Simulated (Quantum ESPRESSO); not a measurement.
# Collinear magnetic orders of YCr2Si2C with Quantum ESPRESSO, part 2 of 3

Does YCr2Si2C prefer parallel or opposed moments, or none?

Quantum ESPRESSO 7.5; PBE; plane waves with GBRV 1.5 PBE potentials, no spin-orbit coupling.

So far, absolute magnetization (μB): step 2 (run 1, typed as ferro ++) 1.74.

### Step 3. Run 2, typed as antiferro +−

File pw.in:

```
&CONTROL
  calculation = 'scf'
  prefix = 'pwscf'
  outdir = './tmp'
  pseudo_dir = './pseudo'
  disk_io = 'nowf'
/
&SYSTEM
  ibrav = 0
  celldm(1) = 8
  nat = 6
  ntyp = 5
  ecutwfc = 40
  ecutrho = 280
  nbnd = 36
  occupations = 'smearing'
  smearing = 'fd'
  degauss = 0.00734986
  nspin = 2
  starting_magnetization(1) = 0
  starting_magnetization(2) = 0.1786
  starting_magnetization(3) = -0.1786
  starting_magnetization(4) = 0
  starting_magnetization(5) = 0
/
&ELECTRONS
  conv_thr = 1.2d-08
  electron_maxstep = 150
  mixing_beta = 0.3
/
ATOMIC_SPECIES
Y      88.9058 y_pbe_v1.4.uspp.F.UPF
Cr1    51.9961 cr_pbe_v1.5.uspp.F.UPF
Cr2    51.9961 cr_pbe_v1.5.uspp.F.UPF
Si     28.0850 si_pbe_v1.uspp.F.UPF
C      12.0110 c_pbe_v1.2.uspp.F.UPF
CELL_PARAMETERS alat
   0.9366949573550    0.0000000000000    0.0000000000000
   0.0000000000000    0.9366949573550    0.0000000000000
   0.0000000000000    0.0000000000000    1.2417558078109
ATOMIC_POSITIONS crystal
Y       0.0000000000    0.0000000000    0.5000000000
Cr1     0.0000000000    0.5000000000    0.0000000000
Cr2     0.5000000000    0.0000000000    0.0000000000
Si      0.5000000000    0.5000000000    0.2710130000
Si      0.5000000000    0.5000000000    0.7289870000
C       0.0000000000    0.0000000000    0.0000000000
K_POINTS automatic
8 8 8 0 0 0
```

Started as:

```console
$ OMP_NUM_THREADS=1 mpirun -n 2 pw.x -nk 2 -in pw.in > pw.out
```

The log of the run:

```text
[banner, memory and clock lines left out]
Program PWSCF v.7.5 starts

     Message from routine setup:
     using ibrav=0 with symmetry is DISCOURAGED, use correct ibrav instead

     bravais-lattice index     =            0
     lattice parameter (alat)  =       8.0000  a.u.
     unit-cell volume          =     557.8308 (a.u.)^3
     number of atoms/cell      =            6
     number of atomic types    =            5
     number of electrons       =        51.00
     number of Kohn-Sham states=           36
     kinetic-energy cutoff     =      40.0000  Ry
     charge density cutoff     =     280.0000  Ry
     scf convergence threshold =      1.2E-08
     mixing beta               =       0.3000
     number of iterations used =            8  plain     mixing
     Exchange-correlation= SLA  PW   PBE  PBE
                           (   1   4   3   4   0   0   0)

     celldm(1)=   8.000000  celldm(2)=   0.000000  celldm(3)=   0.000000
     celldm(4)=   0.000000  celldm(5)=   0.000000  celldm(6)=   0.000000

     crystal axes: (cart. coord. in units of alat)
               a(1) = (   0.936695   0.000000   0.000000 )
               a(2) = (   0.000000   0.936695   0.000000 )
               a(3) = (   0.000000   0.000000   1.241756 )

     reciprocal axes: (cart. coord. in units 2 pi/alat)
               b(1) = (  1.067583  0.000000  0.000000 )
               b(2) = (  0.000000  1.067583  0.000000 )
               b(3) = (  0.000000  0.000000  0.805311 )

     PseudoPot. # 1 for Y  read from file:
     y_pbe_v1.4.uspp.F.UPF
     Pseudo is Ultrasoft + core correction, Zval = 11.0

     PseudoPot. # 2 for Cr read from file:
     cr_pbe_v1.5.uspp.F.UPF
     Pseudo is Ultrasoft + core correction, Zval = 14.0

     PseudoPot. # 3 for Cr read from file:
     cr_pbe_v1.5.uspp.F.UPF
     Pseudo is Ultrasoft + core correction, Zval = 14.0

     PseudoPot. # 4 for Si read from file:
     si_pbe_v1.uspp.F.UPF
     Pseudo is Ultrasoft + core correction, Zval =  4.0

     PseudoPot. # 5 for C  read from file:
     c_pbe_v1.2.uspp.F.UPF
     Pseudo is Ultrasoft + core correction, Zval =  4.0

     atomic species   valence    mass     pseudopotential
     Y                11.00    88.90580     Y ( 1.00)
     Cr1              14.00    51.99610     Cr( 1.00)
     Cr2              14.00    51.99610     Cr( 1.00)
     Si                4.00    28.08500     Si( 1.00)
     C                 4.00    12.01100     C ( 1.00)

     Starting magnetic structure
     atomic species   magnetization
     Y               0.000
     Cr1             0.179
     Cr2            -0.179
     Si              0.000
     C               0.000

      8 Sym. Ops., with inversion, found

   Cartesian axes

     site n.     atom                  positions (alat units)
         1        Y      tau(   1) = (   0.0000000   0.0000000   0.6208779  )
         2        Cr1    tau(   2) = (   0.0000000   0.4683475   0.0000000  )
         3        Cr2    tau(   3) = (   0.4683475   0.0000000   0.0000000  )
         4        Si     tau(   4) = (   0.4683475   0.4683475   0.3365320  )
         5        Si     tau(   5) = (   0.4683475   0.4683475   0.9052238  )
         6        C      tau(   6) = (   0.0000000   0.0000000   0.0000000  )

     number of k points=   125  Fermi-Dirac smearing, width (Ry)=  0.0073

     Number of k-points >= 100: set verbosity='high' to print them.

     Dense  grid:    44137 G-vectors     FFT dimensions: (  40,  40,  54)

     Smooth grid:    19051 G-vectors     FFT dimensions: (  32,  32,  40)

     Check: negative core charge=   -0.000004
     Generating pointlists ...
     new r_m :   0.2561 (alat units)  2.0489 (a.u.) for type    1
     new r_m :   0.1932 (alat units)  1.5455 (a.u.) for type    2
     new r_m :   0.1932 (alat units)  1.5455 (a.u.) for type    3
     new r_m :   0.2346 (alat units)  1.8767 (a.u.) for type    4
     new r_m :   0.1932 (alat units)  1.5455 (a.u.) for type    5

     Initial potential from superposition of free atoms

     starting charge      48.9941, renormalised to      51.0000

     negative rho (up, down):  2.122E-03 2.122E-03
     Starting wfcs are   45 randomized atomic wfcs

     Self-consistent Calculation

     iteration #  1     ecut=    40.00 Ry     beta= 0.30
     Davidson diagonalization with overlap
     ethr =  1.00E-02,  avg # of iterations =  3.9

     negative rho (up, down):  2.468E-03 2.467E-03

     total energy              =    -473.98131327 Ry
     estimated scf accuracy    <       3.17870165 Ry

     total magnetization       =    -0.00 Bohr mag/cell
     absolute magnetization    =     2.58 Bohr mag/cell

     iteration #  2     ecut=    40.00 Ry     beta= 0.30
     Davidson diagonalization with overlap
     ethr =  6.23E-03,  avg # of iterations =  2.3

     negative rho (up, down):  2.225E-03 2.225E-03

     total energy              =    -474.23504204 Ry
     estimated scf accuracy    <       2.71262310 Ry

     total magnetization       =    -0.00 Bohr mag/cell
     absolute magnetization    =     3.00 Bohr mag/cell

     [... further iterations left out ...]

     iteration # 20     ecut=    40.00 Ry     beta= 0.30
     Davidson diagonalization with overlap
     ethr =  1.89E-10,  avg # of iterations =  3.6

     negative rho (up, down):  2.171E-03 2.171E-03

     total energy              =    -474.69694136 Ry
     estimated scf accuracy    <       0.00000002 Ry

     total magnetization       =     0.00 Bohr mag/cell
     absolute magnetization    =     0.00 Bohr mag/cell

     iteration # 21     ecut=    40.00 Ry     beta= 0.30
     Davidson diagonalization with overlap
     ethr =  4.47E-11,  avg # of iterations =  3.7

     negative rho (up, down):  2.171E-03 2.171E-03

     Magnetic moment per site  (integrated on atomic sphere of radius R)
     atom   1 (R=0.256)  charge=  8.1504  magn= -0.0000
     atom   2 (R=0.193)  charge= 10.9929  magn=  0.0004
     atom   3 (R=0.193)  charge= 10.9929  magn= -0.0002
     atom   4 (R=0.235)  charge=  1.9841  magn= -0.0000
     atom   5 (R=0.235)  charge=  1.9841  magn= -0.0000
     atom   6 (R=0.193)  charge=  3.0022  magn= -0.0000

     End of self-consistent calculation

     Number of k-points >= 100: set verbosity='high' to print the bands.

     the Fermi energy is    13.8802 ev

!    total energy              =    -474.69694143 Ry
     estimated scf accuracy    <          3.7E-09 Ry
     smearing contrib. (-TS)   =      -0.01201594 Ry
     internal energy E=F+TS    =    -474.68492549 Ry

     The total energy is F=E-TS. E is the sum of the following terms:
     one-electron contribution =    -233.56909531 Ry
     hartree contribution      =     140.65490077 Ry
     xc contribution           =     -84.78414315 Ry
     ewald contribution        =    -296.98658781 Ry

     total magnetization       =     0.00 Bohr mag/cell
     absolute magnetization    =     0.00 Bohr mag/cell

     convergence has been achieved in  21 iterations
```

Wall time 2.8 min (2 MPI ranks of AMD EPYC 9R45, shared host); peak memory 0.66 GiB.

Spin moment in the atom's sphere by atom:

| atom | spin moment in the atom's sphere (μB) |
| --- | --- |
| Y1 | 0.0000 |
| Cr2 | 0.0004 |
| Cr3 | -0.0002 |
| Si4 | 0.0000 |
| Si5 | 0.0000 |
| C6 | 0.0000 |

This step gave:

* smearing term TS: 0.1635 eV
* magnetization: 0 μB
* absolute magnetization: 0 μB
* final state: non-magnetic

Valence density in the ac plane at fractional y = 0.000, with atoms of Y and Cr and C within 0.2 Å of it. It is the smooth field of the valence electrons, not physical close to the nuclei.

Ten steps, logarithmic in the rise over the least value, from '_' (0 e/Å³) to '@' (13 e/Å³), each cell a mean:
```
++++==--==##@@@@@@**==--++++
====------++##%%##==----====
--::::....::--==--::..::::--
............::::............
::....______......______....
==--::..______________..::--
****==::..__________..--++**
******--..__________::==****
--****==..__________::++**++
++****==..__________::++****
****++--..__________..--++**
++==--..______________::--==
::::..________..________..::
......__............__......
::::::....::------::....::::
==----::::==****++--::::--==
++++==--==##@@@@@@**----==++
==++====++%%@@%%@@##====++++
```
Columns run along a (4.0 Å), rows up along c (5.3 Å). Atoms in or near the plane, at fractional coordinates: Y at (0.00, 0.50), Cr at (0.50, 0.00), C at (0.00, 0.00).

### Step 4. Run 3 (no spin polarisation)

Changes to pw.in since step 3:

```diff
@@ -11,3 +11,3 @@
   nat = 6
-  ntyp = 5
+  ntyp = 4
   ecutwfc = 40
@@ -18,8 +18,2 @@
   degauss = 0.00734986
-  nspin = 2
-  starting_magnetization(1) = 0
-  starting_magnetization(2) = 0.1786
-  starting_magnetization(3) = -0.1786
-  starting_magnetization(4) = 0
-  starting_magnetization(5) = 0
 /
@@ -32,4 +26,3 @@
 Y      88.9058 y_pbe_v1.4.uspp.F.UPF
-Cr1    51.9961 cr_pbe_v1.5.uspp.F.UPF
-Cr2    51.9961 cr_pbe_v1.5.uspp.F.UPF
+Cr     51.9961 cr_pbe_v1.5.uspp.F.UPF
 Si     28.0850 si_pbe_v1.uspp.F.UPF
@@ -42,4 +35,4 @@
 Y       0.0000000000    0.0000000000    0.5000000000
-Cr1     0.0000000000    0.5000000000    0.0000000000
-Cr2     0.5000000000    0.0000000000    0.0000000000
+Cr      0.0000000000    0.5000000000    0.0000000000
+Cr      0.5000000000    0.0000000000    0.0000000000
 Si      0.5000000000    0.5000000000    0.2710130000
```

The log of the run:

```text
     [... lines left out ...]
Program PWSCF v.7.5 starts
     [... lines left out ...]
     number of atoms/cell      =            6
     [... lines left out ...]
     number of electrons       =        51.00
     number of Kohn-Sham states=           36
     kinetic-energy cutoff     =      40.0000  Ry
     charge density cutoff     =     280.0000  Ry
     scf convergence threshold =      1.2E-08
     [... lines left out ...]
     16 Sym. Ops., with inversion, found
     [... lines left out ...]
     number of k points=    75  Fermi-Dirac smearing, width (Ry)=  0.0073
     [... lines left out ...]
     iteration # 13     ecut=    40.00 Ry     beta= 0.30
     [... lines left out ...]
     the Fermi energy is    13.8803 ev
!    total energy              =    -474.69694656 Ry
     estimated scf accuracy    <          1.2E-09 Ry
     smearing contrib. (-TS)   =      -0.01201589 Ry
     [... lines left out ...]
     convergence has been achieved in  13 iterations
```

The job ended after 35 s (2 MPI ranks; peak memory 0.39 GiB).

Numbers from this step:

```
smearing term TS : 0.1635 eV
final state      : non-magnetic (no spin polarisation)
```

### Step 5. An input with a fault

One input was spoiled on purpose, to see how the program answers.

File pw.in:

```
&CONTROL
  calculation = 'scf'
  prefix = 'pwscf'
  outdir = './tmp'
  pseudo_dir = './pseudo'
  disk_io = 'nowf'
/
&SYSTEM
  ibrav = 0
  nat = 6
  ntyp = 4
  ecutwfc = 40
  ecutrho = 280
  nbnd = 38
  occupations = 'fixed'
  nspin = 2
  starting_magnetization(1) = 0
  starting_magnetization(2) = 0.1786
  starting_magnetization(3) = 0
  starting_magnetization(4) = 0
/
&ELECTRONS
  conv_thr = 1.2d-08
  electron_maxstep = 50
  mixing_beta = 0.3
/
ATOMIC_SPECIES
Y      88.9058 y_pbe_v1.4.uspp.F.UPF
Cr     51.9961 cr_pbe_v1.5.uspp.F.UPF
Si     28.0850 si_pbe_v1.uspp.F.UPF
C      12.0110 c_pbe_v1.2.uspp.F.UPF
CELL_PARAMETERS angstrom
   3.9654210000    0.0000000000    0.0000000000
   0.0000000000    3.9654210000    0.0000000000
   0.0000000000    0.0000000000    5.2568710000
ATOMIC_POSITIONS crystal
Y       0.0000000000    0.0000000000    0.5000000000
Cr      0.0000000000    0.5000000000    0.0000000000
Cr      0.5000000000    0.0000000000    0.0000000000
Si      0.5000000000    0.5000000000    0.2710130000
Si      0.5000000000    0.5000000000    0.7289870000
C       0.0000000000    0.0000000000    0.0000000000
K_POINTS automatic
8 8 8 0 0 0
```

The log of the run:

```text
     [... lines left out ...]
Program PWSCF v.7.5 starts
     Error in routine iosys (1):
     fixed occupations and lsda need tot_magnetization
 %%%%%%%%%%%%%%%%%%%%%%%%%%%%%%%%%%%%%%%%%%%%%%%%%%%%%%%%%%%%%%%%%%%%%%%%%%%%%%
     stopping ...
```

Run time: 0.61 s. Hardware: 2 MPI ranks; peak memory 0.06 GiB.

The program refused the input before any cycle.

The program's message: “iosys (1): fixed occupations and lsda need tot_magnetization”

The fault put into the input: fixed occupations for a magnet without a total moment.

### Step 6. Energies of the orders

An order is kept where moments of 0.15 μB or more survive with the typed signs; meshes match where a doubled cell samples the same k points as the first cell.

Orders:

| start | final state | typed order kept | energy over the lowest (meV a seeded atom) | largest site moment (μB) | net moment (μB a cell of the first run) | mesh matched | CPU time (s) |
| --- | --- | --- | --- | --- | --- | --- | --- |
| ferro ++ | ferromagnetic | yes | 0 | 0.621 | 1.344 | yes | 186.9 |
| antiferro +- | non-magnetic | no | 11.26 | 0 | 0 | yes | 335.5 |
| no spin polarisation | non-magnetic | - | 11.22 | 0 | 0 | yes | 68.72 |

### Step 7. The lowest state again, with its states saved

Changes to pw.in since step 5:

```diff
@@ -5,3 +5,3 @@
   pseudo_dir = './pseudo'
-  disk_io = 'nowf'
+  disk_io = 'low'
 /
@@ -9,2 +9,3 @@
   ibrav = 0
+  celldm(1) = 8
   nat = 6
@@ -13,4 +14,6 @@
   ecutrho = 280
-  nbnd = 38
-  occupations = 'fixed'
+  nbnd = 42
+  occupations = 'smearing'
+  smearing = 'fd'
+  degauss = 0.00734986
   nspin = 2
@@ -23,3 +26,3 @@
   conv_thr = 1.2d-08
-  electron_maxstep = 50
+  electron_maxstep = 150
   mixing_beta = 0.3
@@ -31,6 +34,6 @@
 C      12.0110 c_pbe_v1.2.uspp.F.UPF
-CELL_PARAMETERS angstrom
-   3.9654210000    0.0000000000    0.0000000000
-   0.0000000000    3.9654210000    0.0000000000
-   0.0000000000    0.0000000000    5.2568710000
+CELL_PARAMETERS alat
+   0.9366949573550    0.0000000000000    0.0000000000000
+   0.0000000000000    0.9366949573550    0.0000000000000
+   0.0000000000000    0.0000000000000    1.2417558078109
 ATOMIC_POSITIONS crystal
```

The log of the run:

```text
     [... lines left out ...]
Program PWSCF v.7.5 starts
     [... lines left out ...]
     number of atoms/cell      =            6
     [... lines left out ...]
     number of electrons       =        51.00
     number of Kohn-Sham states=           42
     kinetic-energy cutoff     =      40.0000  Ry
     charge density cutoff     =     280.0000  Ry
     scf convergence threshold =      1.2E-08
     [... lines left out ...]
     16 Sym. Ops., with inversion, found
     [... lines left out ...]
     number of k points=    75  Fermi-Dirac smearing, width (Ry)=  0.0073
     [... lines left out ...]
     iteration # 18     ecut=    40.00 Ry     beta= 0.30
     [... lines left out ...]
     Magnetic moment per site  (integrated on atomic sphere of radius R)
     atom   1 (R=0.256)  charge=  8.1501  magn= -0.0111
     atom   2 (R=0.193)  charge= 10.9978  magn=  0.6211
     atom   3 (R=0.193)  charge= 10.9978  magn=  0.6211
     atom   4 (R=0.235)  charge=  1.9850  magn= -0.0243
     atom   5 (R=0.235)  charge=  1.9850  magn= -0.0243
     atom   6 (R=0.193)  charge=  3.0036  magn= -0.0776
     [... lines left out ...]
     the Fermi energy is    13.8532 ev
!    total energy              =    -474.69859635 Ry
     estimated scf accuracy    <          3.5E-09 Ry
     smearing contrib. (-TS)   =      -0.01008604 Ry
     [... lines left out ...]
     total magnetization       =     1.34 Bohr mag/cell
     absolute magnetization    =     1.74 Bohr mag/cell
     convergence has been achieved in  18 iterations
```

Elapsed: 97 s, on 2 MPI ranks; peak memory 0.53 GiB.

This step gave:

```
smearing term TS       : 0.1372 eV
magnetization          : 1.344 μB
absolute magnetization : 1.742 μB
final state            : ferromagnetic
largest moment         : 0.6211 μB
```

(Part 2 of 3 ends here.)

[Logs and program files are shortened in this print: banners, set-up blocks, solver, clock and traceback lines can be left out without a mark of their own.]

[Logs are printed without paths, hosts, clocks, repeated set-up lines and the standing remarks that a program may print on its own settings, such as how far it seeks lower states.]

[Hosts, paths, dates, database ids (printed as entryN), source tags and the programs' standing remarks are cut or masked in the printed files.]

[Where a cell is said to come from a database of computed structures, the database is the Materials Project.]
